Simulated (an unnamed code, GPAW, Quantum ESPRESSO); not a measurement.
# The (001) face of hcp Mg (6-atom slab): surface electronic structure, part 6 of 9

How far below the vacuum do the levels of the (001) face of hcp Mg (6-atom slab) lie, and where along the normal do they sit?

From the literature, measured:
- Work function, clean Mg(0001) work function: 3.84 eV (clean Mg surface, quoted literature value; literature value quoted for comparison; surface orientation of the measured sample not stated explicitly). Quoted in “O adsorption and incipient oxidation of the Mg(0001) surface”, 2003, arxiv:cond-mat/0307038.
- Relaxation, expansion of first interlayer distance relative to bulk spacing: 1.7 % (clean Mg(0001), quoted literature value; literature value quoted for comparison; temperature not stated). Quoted in “O adsorption and incipient oxidation of the Mg(0001) surface”, 2003, arxiv:cond-mat/0307038.

unnamed code, Quantum ESPRESSO 7.5 and GPAW 26.7.0; DFT, PBE, plane-wave PAW, default files, scalar-relativistic (the session's first sound run).

So far, work function, upper face (eV): step 3 (relaxation, PBE) 3.71; step 4 (layer-resolved bands, DOS and potential, PBE) 3.72; step 5 (with PBEsol) 3.76; step 7 (Quantum ESPRESSO: planar potential) 3.71.

## (9) Quantum ESPRESSO: bands

Level of this step: DFT, PBE, plane waves, ultrasoft GBRV pseudopotentials, scalar-relativistic (Quantum ESPRESSO).

The bands are solved at chosen points on the fixed potential, and their plane-wave coefficients give each state's share by layer.

File bands.in:

```
&control
  calculation = 'bands'
  prefix = 'pes'
  outdir = './tmp'
  pseudo_dir = './pp'
  verbosity = 'high'
/
&system
  ibrav = 0
  nat = 6
  ntyp = 1
  ecutwfc = 40.0
  ecutrho = 200.0
  occupations = 'smearing'
  nbnd = 39
  smearing = 'fd'
  degauss = 0.00367
/
&electrons
  conv_thr = 3.6e-08
  mixing_beta = 0.3
  electron_maxstep = 120
  mixing_mode = 'local-TF'
  diago_full_acc = .true.
/
ATOMIC_SPECIES
Mg 24.3050 mg_pbe_v1.4.uspp.F.UPF
CELL_PARAMETERS angstrom
 3.209300000 0.000000000 0.000000000
 -1.604650000 2.779335328 0.000000000
 0.000000000 0.000000000 26.025750000
ATOMIC_POSITIONS crystal
Mg 0.333333333 0.666666667 0.749548286
Mg 0.666666667 0.333333333 0.648925120
Mg 0.333333333 0.666666667 0.550049470
Mg 0.666666667 0.333333333 0.449950530
Mg 0.333333333 0.666666667 0.351074879
Mg 0.666666667 0.333333333 0.250451714
K_POINTS crystal
48
 0.33333333 0.33333333 0.00000000 1
 0.31666667 0.31666667 0.00000000 1
 0.30000000 0.30000000 0.00000000 1
 0.28333333 0.28333333 0.00000000 1
 0.26666667 0.26666667 0.00000000 1
 0.25000000 0.25000000 0.00000000 1
 ! [... 40 more points ...]
 0.36666667 0.26666667 0.00000000 1
 0.35000000 0.30000000 0.00000000 1
```

On the command line:

```
$ OMP_NUM_THREADS=1 mpirun -n 4 pw.x -nk 4 -in bands.in > bands.out
```

Output:

```text
[banner, memory and clock lines left out]
Program PWSCF v.7.5 starts

          URL

     Atomic positions and unit cell read from directory:
     ./tmp/pes.save/

     Message from routine setup:
     using ibrav=0 with symmetry is DISCOURAGED, use correct ibrav instead

     G-vector sticks info

     bravais-lattice index     =            0
     lattice parameter (alat)  =       6.0647  a.u.
     unit-cell volume          =    1566.5747 (a.u.)^3
     number of atoms/cell      =            6
     number of atomic types    =            1
     number of electrons       =        60.00
     number of Kohn-Sham states=           39
     kinetic-energy cutoff     =      40.0000  Ry
     charge density cutoff     =     200.0000  Ry
     Exchange-correlation=  SLA  PW   PBX  PBC
                           (   1   4   3   4   0   0   0)

     celldm(1)=   6.064698  celldm(2)=   0.000000  celldm(3)=   0.000000
     celldm(4)=   0.000000  celldm(5)=   0.000000  celldm(6)=   0.000000

     crystal axes: (cart. coord. in units of alat)
               a(1) = (   1.000000   0.000000   0.000000 )
               a(2) = (  -0.500000   0.866025   0.000000 )
               a(3) = (   0.000000   0.000000   8.109479 )

     reciprocal axes: (cart. coord. in units 2 pi/alat)
               b(1) = (  1.000000  0.577350 -0.000000 )
               b(2) = (  0.000000  1.154701  0.000000 )
               b(3) = (  0.000000 -0.000000  0.123312 )

     PseudoPot. # 1 for Mg read from file:
     ./pp/mg_pbe_v1.4.uspp.F.UPF
     Pseudo is Ultrasoft, Zval = 10.0
     Generated by new atomic code, or converted to UPF format
     Using radial grid of  821 points,  7 beta functions with:
                l(1) =   0
                l(2) =   0
                l(3) =   0
                l(4) =   1
                l(5) =   1
                l(6) =   2
                l(7) =   2
     Q(r) pseudized with  8 coefficients,  rinner =    1.200   1.200   1.200
                                                       1.200   1.200

     atomic species   valence    mass     pseudopotential
     Mg               10.00    24.30500     Mg( 1.00)

     12 Sym. Ops., with inversion, found

                                    s                        frac. trans.

      isym =  1     identity

 cryst.   s( 1) = (     1          0          0      )
                  (     0          1          0      )
                  (     0          0          1      )

 cart.    s( 1) = (  1.0000000  0.0000000  0.0000000 )
                  (  0.0000000  1.0000000  0.0000000 )
                  (  0.0000000  0.0000000  1.0000000 )

      isym =  2     180 deg rotation - cart. axis [1,0,0]

 cryst.   s( 2) = (     1          0          0      )
                  (    -1         -1          0      )
                  (     0          0         -1      )

 cart.    s( 2) = (  1.0000000  0.0000000  0.0000000 )
                  (  0.0000000 -1.0000000  0.0000000 )
                  (  0.0000000  0.0000000 -1.0000000 )

      isym =  3     120 deg rotation - cryst. axis [0,0,1]

 cryst.   s( 3) = (     0          1          0      )
                  (    -1         -1          0      )
                  (     0          0          1      )

 cart.    s( 3) = ( -0.5000000 -0.8660254  0.0000000 )
                  (  0.8660254 -0.5000000  0.0000000 )
                  (  0.0000000  0.0000000  1.0000000 )

      isym =  4     120 deg rotation - cryst. axis [0,0,-1]

 cryst.   s( 4) = (    -1         -1          0      )
                  (     1          0          0      )
                  (     0          0          1      )

 cart.    s( 4) = ( -0.5000000  0.8660254  0.0000000 )
                  ( -0.8660254 -0.5000000  0.0000000 )
                  (  0.0000000  0.0000000  1.0000000 )

      isym =  5     180 deg rotation - cryst. axis [0,1,0]

 cryst.   s( 5) = (    -1         -1          0      )
[...]
cart.    s( 5) = ( -0.5000000 -0.8660254  0.0000000 )
[...]
isym =  6     180 deg rotation - cryst. axis [1,1,0]

 cryst.   s( 6) = (     0          1          0      )
[...]
cart.    s( 6) = ( -0.5000000  0.8660254  0.0000000 )
[...]
isym =  7     inversion

 cryst.   s( 7) = (    -1          0          0      )
[...]
cart.    s( 7) = ( -1.0000000  0.0000000  0.0000000 )
[...]
isym =  8     inv. 180 deg rotation - cart. axis [1,0,0]

 cryst.   s( 8) = (    -1          0          0      )
[...]
cart.    s( 8) = ( -1.0000000  0.0000000  0.0000000 )
[...]
isym =  9     inv. 120 deg rotation - cryst. axis [0,0,1]

 cryst.   s( 9) = (     0         -1          0      )
[...]
cart.    s( 9) = (  0.5000000  0.8660254  0.0000000 )
[...]
isym = 10     inv. 120 deg rotation - cryst. axis [0,0,-1]

 cryst.   s(10) = (     1          1          0      )
[...]
cart.    s(10) = (  0.5000000 -0.8660254  0.0000000 )
[...]
isym = 11     inv. 180 deg rotation - cryst. axis [0,1,0]

 cryst.   s(11) = (     1          1          0      )
                  (     0         -1          0      )
                  (     0          0          1      )

 cart.    s(11) = (  0.5000000  0.8660254  0.0000000 )
                  (  0.8660254 -0.5000000  0.0000000 )
                  (  0.0000000  0.0000000  1.0000000 )

      isym = 12     inv. 180 deg rotation - cryst. axis [1,1,0]

 cryst.   s(12) = (     0         -1          0      )
                  (    -1          0          0      )
                  (     0          0          1      )

 cart.    s(12) = (  0.5000000 -0.8660254  0.0000000 )
                  ( -0.8660254 -0.5000000  0.0000000 )
                  (  0.0000000  0.0000000  1.0000000 )

   Cartesian axes

     site n.     atom                  positions (alat units)
         1        Mg     tau(   1) = (  -0.0000000   0.5773503   6.0784459  )
         2        Mg     tau(   2) = (   0.5000000   0.2886751   5.2624444  )
         3        Mg     tau(   3) = (  -0.0000000   0.5773503   4.4606145  )
         4        Mg     tau(   4) = (   0.5000000   0.2886751   3.6488642  )
         5        Mg     tau(   5) = (  -0.0000000   0.5773503   2.8470343  )
         6        Mg     tau(   6) = (   0.5000000   0.2886751   2.0310328  )

   Crystallographic axes

     site n.     atom                  positions (cryst. coord.)
         1        Mg     tau(   1) = (  0.3333333  0.6666667  0.7495483  )
         2        Mg     tau(   2) = (  0.6666667  0.3333333  0.6489251  )
[...]
k(   41) = (   0.4666667   0.0666667   0.0000000), wk =   0.0416667
        k(   42) = (   0.4500000   0.1000000   0.0000000), wk =   0.0416667
        k(   43) = (   0.4333333   0.1333333   0.0000000), wk =   0.0416667
        k(   44) = (   0.4166667   0.1666667   0.0000000), wk =   0.0416667
        k(   45) = (   0.4000000   0.2000000   0.0000000), wk =   0.0416667
        k(   46) = (   0.3833333   0.2333333   0.0000000), wk =   0.0416667
        k(   47) = (   0.3666667   0.2666667   0.0000000), wk =   0.0416667
        k(   48) = (   0.3500000   0.3000000   0.0000000), wk =   0.0416667

     Dense  grid:    74987 G-vectors     FFT dimensions: (  27,  27, 225)

     Smooth grid:    53467 G-vectors     FFT dimensions: (  25,  25, 200)

     The potential is recalculated from file :
     ./tmp/pes.save/charge-density

     negative rho (up, down):  1.222E-05 0.000E+00
     Starting wfcs are   30 randomized atomic wfcs +    9 random wfcs

     Band Structure Calculation
     Davidson diagonalization with overlap

     Computing kpt #:     1  of    12 on this pool

     Computing kpt #:     2  of    12 on this pool

     Computing kpt #:     3  of    12 on this pool

     Computing kpt #:     4  of    12 on this pool

     Computing kpt #:     5  of    12 on this pool

     Computing kpt #:     6  of    12 on this pool

     Computing kpt #:     7  of    12 on this pool

     Computing kpt #:     8  of    12 on this pool

     Computing kpt #:     9  of    12 on this pool

     Computing kpt #:    10  of    12 on this pool

     Computing kpt #:    11  of    12 on this pool

     Computing kpt #:    12  of    12 on this pool

     ethr =  6.00E-11,  avg # of iterations = 34.4

     End of band structure calculation

          k = 0.3333 0.5774 0.0000 (  6756 PWs)   bands (ev):

   -74.4476 -74.4476 -74.2257 -74.2257 -74.2201 -74.2201 -41.2388 -41.2388
   -41.2095 -41.2095 -41.2094 -41.2094 -41.0059 -41.0059 -41.0047 -41.0006
   -40.9981 -40.9981 -40.9934 -40.9930 -40.9915 -40.9915 -40.9883 -40.9883
     1.2853   1.2923   1.2923   1.6254   1.6254   1.6468   2.1592   2.1592
     2.2408   3.0216   3.6309   3.6309   4.0590   4.5678   4.5679

          k = 0.3167 0.5485 0.0000 (  6756 PWs)   bands (ev):

   -74.4476 -74.4476 -74.2257 -74.2257 -74.2201 -74.2201 -41.2388 -41.2388
   -41.2104 -41.2104 -41.2083 -41.2083 -41.0063 -41.0062 -41.0041 -41.0003
   -40.9984 -40.9980 -40.9933 -40.9928 -40.9916 -40.9913 -40.9883 -40.9882
     0.7059   1.0701   1.5934   1.6009   1.6252   1.9489   1.9614   2.1993
     2.5237   2.9512   3.7049   3.7497   3.8929   4.6129   4.8619

          k = 0.3000 0.5196 0.0000 (  6760 PWs)   bands (ev):

   -74.4476 -74.4476 -74.2258 -74.2256 -74.2201 -74.2201 -41.2388 -41.2388
   -41.2112 -41.2112 -41.2071 -41.2071 -41.0069 -41.0066 -41.0032 -40.9996
   -40.9988 -40.9981 -40.9934 -40.9923 -40.9912 -40.9911 -40.9881 -40.9879
     0.1436   0.5173   1.1169   1.7994   1.9533   1.9703   2.1729   2.3137
     2.8647   3.1064   3.3568   3.9895   4.1902   4.5860   4.8772

          k = 0.2833 0.4907 0.0000 (  6736 PWs)   bands (ev):

   -74.4476 -74.4476 -74.2259 -74.2256 -74.2201 -74.2201 -41.2389 -41.2389
   -41.2117 -41.2117 -41.2059 -41.2059 -41.0073 -41.0071 -41.0025 -40.9990
   -40.9988 -40.9982 -40.9936 -40.9916 -40.9910 -40.9906 -40.9879 -40.9875
    -0.3936  -0.0147   0.6005   1.3828   2.1931   2.2448   2.3358   2.6859
     3.1594   3.2613   3.4234   4.0804   4.4019   4.5475   4.8863

          k = 0.2667 0.4619 0.0000 (  6744 PWs)   bands (ev):

[...]
3.3623   3.6496   3.7303   3.8286   4.4589   4.7633   4.9448

          k = 0.2500 0.4330 0.0000 (  6732 PWs)   bands (ev):

[...]
3.6576   3.6870   4.0187   4.1024   4.2289   5.1663   5.3671

          k = 0.2333 0.4041 0.0000 (  6714 PWs)   bands (ev):

[...]
3.8464   3.9969   4.1720   4.5458   4.6786   5.4628   5.7069

          k = 0.2167 0.3753 0.0000 (  6704 PWs)   bands (ev):

[...]
4.1461   4.4914   4.5933   5.0336   5.1431   5.3362   6.0696

          k = 0.2000 0.3464 0.0000 (  6674 PWs)   bands (ev):

[...]
4.6732   4.9881   5.0162   5.3770   5.5444   5.6711   6.2023

          k = 0.1833 0.3175 0.0000 (  6692 PWs)   bands (ev):

[...]
5.1922   5.2298   5.5697   5.7358   6.0558   6.1398   6.2548

          k = 0.1667 0.2887 0.0000 (  6664 PWs)   bands (ev):

[...]
5.1060   5.8151   6.1488   6.1819   6.3501   6.4709   6.6465

          k = 0.1500 0.2598 0.0000 (  6676 PWs)   bands (ev):

[...]
4.9011   6.0990   6.4219   6.4715   6.7600   6.8260   7.1418

          k = 0.1333 0.2309 0.0000 (  6664 PWs)   bands (ev):

[...]
4.6788   5.8849   6.2425   7.0715   7.3840   7.4223   7.6465

          k = 0.1167 0.2021 0.0000 (  6666 PWs)   bands (ev):

[...]
4.4682   5.6744   6.0213   7.4984   7.6341   7.7421   8.0553

          k = 0.1000 0.1732 0.0000 (  6666 PWs)   bands (ev):

[...]
4.2793   5.4843   5.8230   7.3504   7.4810   8.4326   8.7295

          k = 0.0833 0.1443 0.0000 (  6666 PWs)   bands (ev):

[...]
4.1164   5.3200   5.6528   7.2049   7.3318   9.1398   9.3522

[...]
k = 0.4667 0.3464 0.0000 (  6704 PWs)   bands (ev):

[...]
2.7744   2.8931   4.0568   4.2390   5.0799   5.3354   6.5580

          k = 0.4500 0.3753 0.0000 (  6702 PWs)   bands (ev):

[...]
2.8500   2.9600   4.1306   4.2713   5.1480   5.4100   6.1585

          k = 0.4333 0.4041 0.0000 (  6710 PWs)   bands (ev):

[...]
2.9556   3.0484   4.2334   4.2719   5.2311   5.5101   5.6572

          k = 0.4167 0.4330 0.0000 (  6718 PWs)   bands (ev):

[...]
3.0909   3.1476   4.1277   4.3642   5.1599   5.2526   5.5281

          k = 0.4000 0.4619 0.0000 (  6736 PWs)   bands (ev):

[...]
3.2232   3.2550   3.7172   4.5172   4.6370   5.0456   5.2697

          k = 0.3833 0.4907 0.0000 (  6744 PWs)   bands (ev):

[...]
3.1492   3.1547   3.4466   4.2180   4.4816   4.7025   5.2592

          k = 0.3667 0.5196 0.0000 (  6754 PWs)   bands (ev):

   -74.4476 -74.4476 -74.2258 -74.2256 -74.2201 -74.2201 -41.2388 -41.2388
   -41.2116 -41.2115 -41.2069 -41.2069 -41.0075 -41.0065 -41.0031 -40.9994
   -40.9991 -40.9981 -40.9933 -40.9926 -40.9913 -40.9908 -40.9882 -40.9879
     0.7422   0.7574   1.0974   1.1202   1.6652   1.6837   2.4729   2.6472
     2.6564   2.7931   3.6590   3.9276   4.1460   4.5986   4.9382

          k = 0.3500 0.5485 0.0000 (  6764 PWs)   bands (ev):

   -74.4476 -74.4476 -74.2257 -74.2257 -74.2201 -74.2201 -41.2388 -41.2388
   -41.2105 -41.2105 -41.2082 -41.2082 -41.0065 -41.0060 -41.0041 -41.0002
   -40.9985 -40.9979 -40.9932 -40.9930 -40.9914 -40.9914 -40.9883 -40.9882
     0.9999   1.0126   1.3535   1.3662   1.8742   1.8921   1.9407   2.2621
     2.5553   2.8891   3.5887   3.9003   4.0033   4.3344   5.0300

     XML data file, pseudopotentials, collected wavefunctions

```

A(k,E), total over k along the path and E. Zero: Fermi level.

Values in eV⁻¹, 12 rows by 16 columns, each cell a mean:
```
2.72 2.97 3.19 0.51 0.96 0.80 0.43 0.59 0.98 0.74 1.88 1.23 1.89 2.03 2.34 2.82
2.70 3.87 1.33 0.77 0.61 0.44 0.86 0.67 0.32 0.92 1.61 2.13 1.20 0.97 2.55 2.25
3.18 2.45 0.85 0.56 0.55 0.99 0.97 0.99 0.89 0.26 1.13 2.08 1.95 1.76 2.06 3.39
4.78 1.23 0.82 0.82 0.72 0.16 0.18 0.16 0.36 0.95 0.86 1.77 1.93 2.03 1.92 4.58
1.62 1.15 0.86 0.83 0.70 1.00 1.00 1.01 0.83 0.86 0.70 1.45 2.69 3.09 3.85 2.22
0.46 1.64 0.94 0.78 0.80 0.96 0.72 0.86 1.00 0.57 0.94 1.20 3.08 3.07 1.13 0.15
0.06 1.17 1.33 0.89 0.94 0.35 0.51 0.38 0.65 0.90 1.06 1.58 0.60 0.16 0.09 0.05
0.03 0.18 1.67 1.17 0.82 0.96 1.03 1.02 0.76 1.08 1.38 1.14 0.07 0.05 0.04 0.03
0.02 0.03 0.60 1.67 1.19 1.09 1.04 1.06 1.15 1.35 1.53 0.15 0.03 0.03 0.02 0.02
0.01 0.02 0.05 0.91 1.77 1.32 1.15 1.18 1.59 1.63 0.25 0.03 0.02 0.02 0.02 0.01
0.01 0.01 0.02 0.06 0.69 1.77 1.90 1.90 1.29 0.21 0.03 0.02 0.01 0.01 0.01 0.01
0.01 0.01 0.01 0.02 0.05 0.13 0.25 0.18 0.07 0.03 0.02 0.01 0.01 0.01 0.01 0.01
```
Columns: k along the path (Å⁻¹) from 0 to 3.09; rows upwards: E (eV) from -7.7 to 2.97.

Peaks of A(k,E) at the labelled points: for each region the eleven nearest the zero at most, each over 6 % of that point's highest, and the highest may be left out; weight and spread sum the levels within three half widths or 0.3 eV, so near peaks share levels. Peaks of the spectral function, the first 40 of 69 rows:

| point | weight on | E (eV) | A (1/eV) | weight near the peak | rms spread of levels (eV) |
| --- | --- | --- | --- | --- | --- |
| K | total | -0.46 | 10.43 | 3 | 0.003 |
| K | total | -0.12 | 10.55 | 3 | 0.01 |
| K | total | 0.42 | 8.939 | 3 | 0.038 |
| K | total | 1.28 | 3.609 | 1 | 0 |
| K | total | 1.88 | 6.768 | 2 | 0 |
| K | total | 2.3 | 3.808 | 1 | 0 |
| K | total | 2.82 | 6.606 | 2 | 0 |
| K | top | -0.46 | 0.538 | 0.128 | 0.003 |
| K | top | -0.12 | 1.292 | 0.37 | 0.011 |
| K | top | 0.42 | 2.547 | 0.869 | 0.037 |
| K | top | 1.28 | 0.884 | 0.251 | 0 |
| K | top | 1.88 | 1.238 | 0.363 | 0 |
| K | top | 2.3 | 0.765 | 0.204 | 0 |
| K | top | 2.82 | 1.199 | 0.362 | 0 |
| K | middle | -0.46 | 2.94 | 0.903 | 0.003 |
| K | middle | -0.14 | 0.838 | 0.172 | 0.007 |
| K | middle | 0.44 | 1.546 | 0.541 | 0.041 |
| K | middle | 1.28 | 0.319 | 0.078 | 0 |
| K | middle | 1.88 | 0.926 | 0.269 | 0 |
| K | middle | 2.32 | 0.695 | 0.184 | 0 |
| K | middle | 2.82 | 1.572 | 0.482 | 0 |
| Γ | total | -6.72 | 3.398 | 1 | 0 |
| Γ | total | -6.34 | 3.446 | 1 | 0 |
| Γ | total | -5.68 | 3.341 | 1 | 0 |
| Γ | total | -4.82 | 3.284 | 1 | 0 |
| Γ | total | -3.7 | 3.249 | 1 | 0 |
| Γ | total | -2.36 | 3.216 | 1 | 0 |
| Γ | total | -1.14 | 3.213 | 1 | 0 |
| Γ | total | 0.54 | 3.2 | 1 | 0 |
| Γ | total | 2 | 3.213 | 1 | 0 |
| Γ | top | -6.72 | 0.188 | 0.047 | 0 |
| Γ | top | -6.34 | 0.506 | 0.15 | 0 |
| Γ | top | -5.68 | 0.776 | 0.236 | 0 |
| Γ | top | -4.82 | 0.793 | 0.243 | 0 |
| Γ | top | -3.7 | 0.66 | 0.203 | 0 |
| Γ | top | -2.36 | 0.694 | 0.216 | 0 |
| Γ | top | -1.14 | 0.757 | 0.236 | 0 |
| Γ | top | 0.54 | 0.796 | 0.249 | 0 |
| Γ | top | 2 | 0.9 | 0.281 | 0 |
| Γ | middle | -6.72 | 0.966 | 0.302 | 0 |

Levels are drawn here with a half width of 0.1 eV, so heights of A(k,E) don't compare between steps with other widths.

(Part 6 of 9 ends here.)

[Logs are printed without paths, hosts, clocks, repeated set-up lines and the standing remarks that a program may print on its own settings, such as how far it seeks lower states.]

[Hosts, paths, dates, database ids (printed as entryN), source tags and the programs' standing remarks are cut or masked in the printed files.]

[Maps of the electrostatic potential energy from the unnamed code leave out the sawtooth potential of an applied field or a dipole correction, so their vacuum need not be flat; work functions include it.]
